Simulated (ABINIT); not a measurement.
**A GW chain in ABINIT: SnS2 (P-3m1)**

How does a plane-wave GW calculation on SnS2 (P-3m1) run from the first input to the gap?

Program: ABINIT 10.8.3. Level of theory: PBE and many-body steps on it, plane waves. Results are calculated unless marked as measured.

Report form: the programs' logs are mostly left out.

### 1. The starting structure

It takes space group P-3m1 (No. 164, trigonal). The conventional cell has a = 3.646 Å, b = 3.646 Å, c = 5.893 Å, α = 90.00°, β = 90.00°, γ = 120.00°. Sn has 6 S at 2.58 Å nearest. Nearest to S lie 3 Sn at 2.58 Å. Farther neighbours and most contacts between anions are not listed.

 The runs that relaxed it are not among those shown.

### 2. Ground state

This step: ABINIT 10.8.3; DFT, PBE, plane waves, norm-conserving pseudopotentials.

The ground-state density comes first.

Input file run.abi:

```
acell 3*1.0 Angstrom
rprim 
  3.645599877581 0.000000028408 0.000000000000
  -1.822799963392 3.157182091815 0.000000000000
  0.000000000000 0.000000000000 5.893400000000
ntypat 2
znucl 50 16
natom 3
typat 1 2 2
xred 
  -0.000000000000 0.000000000000 0.000000000000
  0.333333333333 0.666666666667 0.252241545298
  0.666666666667 0.333333333333 0.747758454702
pp_dirpath "pseudos"
pseudos "Sn.upf, S.upf"
ecut 38
ngkpt 6 6 4
nshiftk 1
shiftk 0 0 0
kptopt 1
chksymbreak 0
nband 22
occopt 1
tolvrs 1e-10
nstep 60
prtwf 0
optforces 0
optstress 0
indata_prefix "in"
outdata_prefix "out"
tmpdata_prefix "tmp"
```

The run is started by

```sh
$ OMP_NUM_THREADS=1 mpirun -n 8 abinit run.abi > log
```

Elapsed: 24 s, on 8 MPI ranks of Intel Xeon Platinum 8259CL at 2.50GHz (Skylake/Cascade Lake), shared host; peak memory 0.72 GiB.

This step gave:

| Property | Result |
| --- | --- |
| total energy | -6628.9417 eV |
| gap | 1.448 eV |
| k of the valence top | 0, 0, 0 |
| k of the conduction bottom | 0.5, 0, 0.25 |
| least direct gap | 1.892 eV |

The gap is indirect, with the least direct gap 0.44 eV higher.

### 3. Bands along the symmetry lines

The cheap functional maps the bands first; the places of the edges decide which points the dearer methods must see.

Input file run.abi:

```
acell 3*1.0 Angstrom
rprim 
  3.645599877581 0.000000028408 0.000000000000
  -1.822799963392 3.157182091815 0.000000000000
  0.000000000000 0.000000000000 5.893400000000
ntypat 2
znucl 50 16
natom 3
typat 1 2 2
xred 
  -0.000000000000 0.000000000000 0.000000000000
  0.333333333333 0.666666666667 0.252241545298
  0.666666666667 0.333333333333 0.747758454702
pp_dirpath "pseudos"
pseudos "Sn.upf, S.upf"
ecut 38
iscf -2
irdden 1
kptopt 0
nkpt 75
kpt 
  0.00000000 0.00000000 0.00000000
  0.06250000 -0.00000000 0.00000000
  0.12500000 -0.00000001 0.00000000
  0.18750000 -0.00000001 0.00000000
  0.25000001 -0.00000001 0.00000000
  0.31250001 -0.00000001 0.00000000
  0.37500001 -0.00000002 0.00000000
  0.43750001 -0.00000002 0.00000000
  0.50000001 -0.00000002 0.00000000
  0.47916668 0.04166665 0.00000000
  0.45833334 0.08333331 0.00000000
  0.43750001 0.12499998 0.00000000
  0.41666667 0.16666665 0.00000000
  0.39583334 0.20833331 0.00000000
  0.37500001 0.24999998 0.00000000
  0.35416667 0.29166664 0.00000000
  0.33333334 0.33333331 0.00000000
  0.29166667 0.29166665 0.00000000
  0.25000000 0.24999998 0.00000000
  0.20833334 0.20833332 0.00000000
  0.16666667 0.16666665 0.00000000
  0.12500000 0.12499999 0.00000000
  0.08333334 0.08333333 0.00000000
  0.04166667 0.04166666 0.00000000
  0.00000000 0.00000000 0.00000000
  0.00000000 0.00000000 0.06250000
  0.00000000 0.00000000 0.12500000
  0.00000000 0.00000000 0.18750000
  0.00000000 0.00000000 0.25000000
  0.00000000 0.00000000 0.31250000
  0.00000000 0.00000000 0.37500000
  0.00000000 0.00000000 0.43750000
  0.00000000 0.00000000 0.50000000
  0.06250000 -0.00000000 0.50000000
  0.12500000 -0.00000001 0.50000000
  0.18750000 -0.00000001 0.50000000
  0.25000001 -0.00000001 0.50000000
  0.31250001 -0.00000001 0.50000000
  0.37500001 -0.00000002 0.50000000
  0.43750001 -0.00000002 0.50000000
  0.50000001 -0.00000002 0.50000000
  0.47916668 0.04166665 0.50000000
  0.45833334 0.08333331 0.50000000
  0.43750001 0.12499998 0.50000000
  0.41666667 0.16666665 0.50000000
  0.39583334 0.20833331 0.50000000
  0.37500001 0.24999998 0.50000000
  0.35416667 0.29166664 0.50000000
  0.33333334 0.33333331 0.50000000
  0.29166667 0.29166665 0.50000000
  0.25000000 0.24999998 0.50000000
  0.20833334 0.20833332 0.50000000
  0.16666667 0.16666665 0.50000000
  0.12500000 0.12499999 0.50000000
  0.08333334 0.08333333 0.50000000
  0.04166667 0.04166666 0.50000000
  0.00000000 0.00000000 0.50000000
  0.50000001 -0.00000002 0.50000000
  0.50000001 -0.00000002 0.43750000
  0.50000001 -0.00000002 0.37500000
  0.50000001 -0.00000002 0.31250000
  0.50000001 -0.00000002 0.25000000
  0.50000001 -0.00000002 0.18750000
  0.50000001 -0.00000002 0.12500000
  0.50000001 -0.00000002 0.06250000
  0.50000001 -0.00000002 0.00000000
  0.33333334 0.33333331 0.50000000
  0.33333334 0.33333331 0.43750000
  0.33333334 0.33333331 0.37500000
  0.33333334 0.33333331 0.31250000
  0.33333334 0.33333331 0.25000000
  0.33333334 0.33333331 0.18750000
  0.33333334 0.33333331 0.12500000
  0.33333334 0.33333331 0.06250000
  0.33333334 0.33333331 0.00000000
istwfk *1
nband 24
nbdbuf 2
tolwfr 1e-08
nstep 40
prtwf 0
prtvol 0
indata_prefix "in"
outdata_prefix "out"
tmpdata_prefix "tmp"
```

Run time: 34 s. Hardware: 8 MPI ranks; peak memory 0.71 GiB; 4.5 min of CPU time.

Numbers from this step:

| Item | Value |
| --- | --- |
| gap | 1.377 eV |
| k of the valence top | 0.0833, 0.0833, 0 |
| k of the conduction bottom | 0.5, 0, 0.3125 |
| least direct gap | 1.892 eV |

The gap is 1.377 eV, −0.071 eV from the run before at this level.

Electronic bands along the path, in eV, zero at the top of the highest filled band:

```
    point  band 14  band 15  band 16  band 17  band 18  band 19  band 20  band 21
        Γ    -0.60    -0.35    -0.35    -0.03     1.90     3.69     5.44     5.44
  halfway    -2.17    -1.81    -0.21    -0.14     2.58     4.66     6.12     6.24
        M    -2.77    -2.50    -1.08    -0.29     1.70     4.45     5.88     6.04
  halfway    -3.13    -2.72    -1.19    -1.13     2.04     5.76     6.09     6.69
        K    -3.53    -3.20    -1.45    -1.45     1.93     6.85     6.85     7.68
  halfway    -3.25    -1.27    -1.16    -0.17     2.72     5.68     5.73     6.39
        Γ    -0.60    -0.35    -0.35    -0.03     1.90     3.69     5.44     5.44
  halfway    -0.66    -0.66    -0.27    -0.27     2.61     3.73     5.31     5.31
        A    -0.70    -0.70    -0.21    -0.21     3.10     3.76     5.18     5.18
  halfway    -1.66    -1.63    -1.33    -0.40     2.31     5.14     6.25     6.37
        L    -2.33    -1.83    -0.75    -0.66     1.43     4.65     5.47     6.34
  halfway    -3.39    -2.59    -0.58    -0.41     2.30     5.10     5.83     6.25
        H    -4.06    -3.58    -0.37    -0.37     2.97     5.26     5.26     6.99
  halfway    -2.58    -1.76    -0.87    -0.76     2.71     5.34     6.32     6.32
        A    -0.70    -0.70    -0.21    -0.21     3.10     3.76     5.18     5.18
jump to L    -2.33    -1.83    -0.75    -0.66     1.43     4.65     5.47     6.34
  halfway    -2.42    -2.38    -0.75    -0.47     1.42     4.56     6.19     6.42
        M    -2.77    -2.50    -1.08    -0.29     1.70     4.45     5.88     6.04
jump to H    -4.06    -3.58    -0.37    -0.37     2.97     5.26     5.26     6.99
  halfway    -3.83    -3.40    -0.90    -0.90     2.42     5.99     5.99     7.36
        K    -3.53    -3.20    -1.45    -1.45     1.93     6.85     6.85     7.68
```

### 4. Empty states on the mesh, 3×3×2 mesh, 202 bands

The sums over transitions need many empty states on a uniform mesh; this step solves for them.

Input file run.abi:

```
acell 3*1.0 Angstrom
rprim 
  3.645599877581 0.000000028408 0.000000000000
  -1.822799963392 3.157182091815 0.000000000000
  0.000000000000 0.000000000000 5.893400000000
ntypat 2
znucl 50 16
natom 3
typat 1 2 2
xred 
  -0.000000000000 0.000000000000 0.000000000000
  0.333333333333 0.666666666667 0.252241545298
  0.666666666667 0.333333333333 0.747758454702
pp_dirpath "pseudos"
pseudos "Sn.upf, S.upf"
ecut 38
ngkpt 3 3 2
nshiftk 1
shiftk 0 0 0
kptopt 1
chksymbreak 0
irdden 1
istwfk *1
nband 202
prtvol 0
optdriver 6
gwr_task "HDIAGO"
paral_kgb 0
occopt 1
indata_prefix "in"
outdata_prefix "out"
tmpdata_prefix "tmp"
```

Elapsed: 1.7 min, on 8 MPI ranks; peak memory 11 GiB.

This step gave:

| Property | Result |
| --- | --- |
| gap | 1.876 eV |
| k of the valence top | 0, 0, 0 |
| k of the conduction bottom | 0.3333, 0, 0.5 |
| least direct gap | 1.925 eV |
| k points computed | 6 |
| lowest point of the top converged band, above the valence top | 99.8907 eV |

On this mesh the gap is 1.876 eV. The earlier step found 1.448 eV, so this mesh misses an edge.

### 5. Screening, 3×3×2 mesh, 194 bands, screening to 163.3 eV

The RPA dielectric matrix is built and inverted for each q.

This step: RPA screening on PBE, plane waves, norm-conserving pseudopotentials.

run.abi: that of step 4 with these lines changed.

```diff
@@ -21,10 +21,11 @@
 chksymbreak 0
-irdden 1
 istwfk *1
-nband 202
-prtvol 0
-optdriver 6
-gwr_task "HDIAGO"
-paral_kgb 0
 occopt 1
+irdwfk 1
+optdriver 3
+nband 194
+ecuteps 6
+inclvkb 2
+awtr 1
+symchi 1
 indata_prefix "in"
```

Elapsed: 30 s, on 8 MPI ranks; peak memory 1.6 GiB.

Numbers from this step:

* ε∞ with local fields, on this mesh, along the program's q direction: 11.39
* the same without local fields: 13.26
* plasma frequency: 26.29 eV
* plane waves in the screening matrix: 313

Local fields lower ε∞ by 14 %. On a Γ-centred mesh this coarse the value itself is usually too large, while a short band sum pulls it down.

### 6. Self-energy, 3×3×2 mesh, 194 bands, screening to 163.3 eV

The self-energy is evaluated for the states that the input lists, and the levels follow from it, in one-shot runs by the linearised quasiparticle equation.

This step: G0W0 on PBE, plane waves, norm-conserving pseudopotentials.

run.abi: that of step 5 with these lines changed.

```diff
@@ -24,8 +24,17 @@
 irdwfk 1
-optdriver 3
+optdriver 4
 nband 194
+gwcalctyp 0
+ecutsigx 38
+symsigma 1
+nkptgw 2
+kptgw 
+  0.0000000000 0.0000000000 0.0000000000
+  0.3333333333 0.0000000000 0.5000000000
+bdgw 
+  15 19
+  16 19
 ecuteps 6
-inclvkb 2
-awtr 1
-symchi 1
+irdscr 1
+ppmodel 1
 indata_prefix "in"
```

It took 15 s on 8 MPI ranks; peak memory 1.5 GiB; 2 min of CPU time.

Numbers from this step:

- G0W0 gap on the points computed: 2.761 eV
- starting gap on the mesh: 1.876 eV
- k of the valence top: 0, 0, 0
- k of the conduction bottom: 0.3333, 0, 0.5
- Z at the valence top: 0.771
- Z at the conduction bottom: 0.794
- least direct G0W0 gap on the computed points: 2.834 eV

The gap on the mesh goes from 1.88 eV to 2.76 eV, a correction of +0.89 eV. The start differs from the 1.45 eV found before because the two sample other k points.

Limits: finite bands, cutoff and mesh; no spin-orbit coupling; coarse k mesh. v1 is the top filled band, c1 the lowest empty one. The levels before and after the correction (eV, zero at the valence-band top of each column):

```
           conduction bottom  valence top
Kohn-Sham               1.88         0.00
     G0W0               2.76         0.00
```

```
                      level  energy (eV)
Kohn-Sham           Γ v3-v2       -0.324
Kohn-Sham              Γ v1        0.000
Kohn-Sham              Γ c1        1.925
Kohn-Sham              Γ c2        3.719
Kohn-Sham  (0.333 0 0.5) v2       -1.049
Kohn-Sham  (0.333 0 0.5) v1       -0.502
Kohn-Sham  (0.333 0 0.5) c1        1.876
Kohn-Sham  (0.333 0 0.5) c2        4.985
     G0W0           Γ v3-v2       -0.295
     G0W0              Γ v1        0.000
     G0W0              Γ c1        2.834
     G0W0              Γ c2        4.559
     G0W0  (0.333 0 0.5) v2       -1.105
     G0W0  (0.333 0 0.5) v1       -0.498
     G0W0  (0.333 0 0.5) c1        2.761
     G0W0  (0.333 0 0.5) c2        5.802
```

### 7. Where the time went

Times are wall times on 8 MPI ranks of Intel Xeon Platinum 8259CL at 2.50GHz (Skylake/Cascade Lake), shared host, good to a factor of about two.

```
                          step     time  share  memory (GiB)
                  ground state     24 s   12 %          0.72
bands along the symmetry lines     34 s   17 %          0.71
      empty states on the mesh  1.7 min   50 %            11
                     screening     30 s   15 %           1.6
                   self-energy     15 s    7 %           1.5
```

### 8. What came out

| Quantity | Value |
| --- | --- |
| PBE gap | 1.38 eV, indirect |
| G0W0 gap on the mesh | 2.76 eV |
| G0W0 gap over the zone (rigid shift) | 2.26 eV |
| GW settings | 3×3×2 mesh, 194 bands, screening to 163.3 eV, Godby-Needs plasmon pole |
| known limits | not at the basis limit; no spin-orbit coupling; coarse k mesh |

**Reading.** G0W0 moves the gap on the mesh from 1.88 eV to 2.76 eV (+0.89 eV), with Z of 0.77 and 0.79 at the edges. The mesh misses the band edges by 0.50 eV in all; a rigid shift gives 2.26 eV for the zone. Local fields lower the RPA ε∞ on this mesh from 13.26 to 11.39; a Γ-centred mesh this coarse tends to raise both, most where the direct gap is narrow, while a short band sum lowers them. Only 2 of the mesh's irreducible points were corrected, so a valley elsewhere could overtake. The dearest step here is «empty states on the mesh». Bands and cutoff are finite, so the gap is not at the basis limit. The miss can reach some tenths of an eV and take either sign; the mesh is an error of its own. In the G0W0 run levels were corrected at 2 k points alone, so a gap called «on the mesh» is the least over those, and an edge elsewhere would be missed. A denser mesh or path gives a starting gap of 1.38 eV: the GW mesh misses a band edge, so its gaps are not the fundamental one. The 3×3×2 mesh is coarse for this cell, which bears on the long-range parts of exchange and screening. The many-body steps are scalar-relativistic: spin-orbit coupling is not in them.

[Paths, hosts, dates, memory and timing lines, banners, echoed tables and standing remarks are left out of the program output.]

[Logs are printed without paths, hosts, clocks, repeated set-up lines and the standing remarks that a program may print on its own settings, such as how far it seeks lower states.]

[Runs of the session that timed out or met a known fault of the program may be left out.]

[Hosts, paths, dates, database ids (printed as entryN), source tags and the programs' standing remarks are cut or masked in the printed files.]

[G0W0 gaps are taken among the corrected bands and points alone; a level outside them can change the order at an edge.]

[Where the unnamed code stands beside ABINIT at settings called matched, ABINIT's density can come from a denser mesh and the files from another edition; pairs whose starting gaps differed by over 0.03 eV were left out, so agreement reads better than it is.]
